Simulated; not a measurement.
**GdGa2: parallel and opposed starts**

Does GdGa2 prefer parallel or opposed moments?

Method: PBEsol with U = 6 eV on Gd f; plane-wave spin-polarised DFT, collinear, default PAW files, self-consistent single point.

**1. Set-up**

It takes space group P6/mmm (No. 191, hexagonal). The conventional cell has a = 4.223 Å, b = 4.223 Å, c = 4.137 Å, α = 90.00°, β = 90.00°, γ = 120.00°. Nearest to Gd lie 12 Ga at 3.20 Å. Ga has 3 Ga at 2.44 Å and 6 Gd at 3.20 Å nearest. Farther neighbours are not listed.

**2. Start 1: ferro +**

The density is converged from the given moments; the state reached depends on that start.

All moments start parallel, the simplest order.

Input file input.yaml:

```yaml
crystal:
  lattice:
    - [4.223, 0.0, 0.0]
    - [-2.1115, 3.6572252802, 0.0]
    - [0.0, 0.0, 4.137]
  atoms:
    - { symbol: Gd, position: [0.0, 0.0, 0.0], spin: 7.0 }
    - { symbol: Ga, position: [0.3333333333, 0.6666666667, 0.5] }
    - { symbol: Ga, position: [0.6666666667, 0.3333333333, 0.5] }
magnetization:
  spin_polarized: true
kpoints:
  mp_grid: { grid: [12, 12, 10] }
hamiltonian:
  xc: pbesol
  hubbard:
    sites: [{ species: Gd, l: f, u_eff: 6.0 }]
    projectors: ortho-atomic
scf:
  occupations: { method: fermi_dirac, width: 0.1 }
  lower_state_search: "off"
checkpoint:
  write: ground.run
  compress: false
  write_wavefunctions: false
  write_every: 100000
output:
  write_density: true
  write_potential: true
  elf: true
  volumetric_format: npy
```

The run is started by

```sh
$ dft run input.yaml --threads 4 --pin off --max-ram 8192MiB --backend cpu --events-out ev --progress --plain --runs-dir out
```

Planned after this: start 2: antiferro q=(0,0,1/2) +−; order 3, typed as antiferro q=(0,1/2,1/2) +−; order 4, typed as antiferro q=(0,1/2,0) +−; energies of the orders; do the couplings give these energies?. Settings of the main run: cutoff 420 eV, 12×12×10 k-mesh, Fermi-Dirac occupations, smearing width 0.1 eV, search for lower states off, start orbitals atoms, PAW set soft 2.

In doubt: couplings from runs with rigid moments are approximate, which bears on exchange couplings and what follows from them.

Before running: what should come out for the largest site moment in that state and next state?

Of the runs that finished, the antiferromagnetic state from the start «antiferro q=(0,1/2,0) +−» lies lowest, with moments up to 7.15 μB, 1.5 meV a magnetic atom below the next, another antiferromagnetic state. The two lowest states lie so close that the mesh, the functional or spin–orbit coupling could swap them. The moments on Gd change by no more than 1 % between the orders, so they keep their size.

```
lowest state found                : antiferromagnetic (started as antiferro q=(0,1/2,0) +−)
largest site moment in that state : 7.15 μB
net moment a cell in that state   : 0 μB
next state                        : antiferromagnetic, 1.52 meV a magnetic atom higher
```

A coupling run on the lowest state with moments reads a negative rotation (-0.74 meV a cell at q = (0.17, -0.17, 0.00) of its cell, a point of a coarse mesh), so another order, collinear or not, may lie lower; for orders in the ranking the self-consistent energies outweigh this reading. The couplings rank the orders as the self-consistent runs do; the largest miss is 1.56 meV, on an order at 1.52 meV. These are free energies at a smearing of 0.1 eV; extrapolated to zero width the step to the next state is 0.619 meV a magnetic atom.

Measured cost of this study's runs, whether or not they are used above (PBEsol+U, spin-polarised, GdGa2, cutoff 420 eV), all on 4 threads of Intel Xeon 6975P-C (Granite Rapids), shared host:

| run | atoms | k-mesh | wall time |
| --- | --- | --- | --- |
| SCF | 3 | 12×12×10 | 8.8 s |
| SCF | 6 | 12×12×5 | 10 s |
| SCF | 6 | 11×11×11 | 36 s |
| SCF | 6 | 12×6×10 | 56 s |
| SCF, exchange couplings and bands, from a saved state | 6 | 12×6×10 | 3 min |

Each time is that of one step. Some steps read the files of earlier runs, which need not all be listed here.

[Logs and program files are shortened in this print: banners, set-up blocks, solver, clock and traceback lines can be left out without a mark of their own.]

[Logs are printed without paths, hosts, clocks, repeated set-up lines and the standing remarks that a program may print on its own settings, such as how far it seeks lower states.]

[Hosts, paths, dates, database ids (printed as entryN), source tags and the programs' standing remarks are cut or masked in the printed files.]

[Where a cell is said to come from a database of computed structures, the database is the Materials Project.]
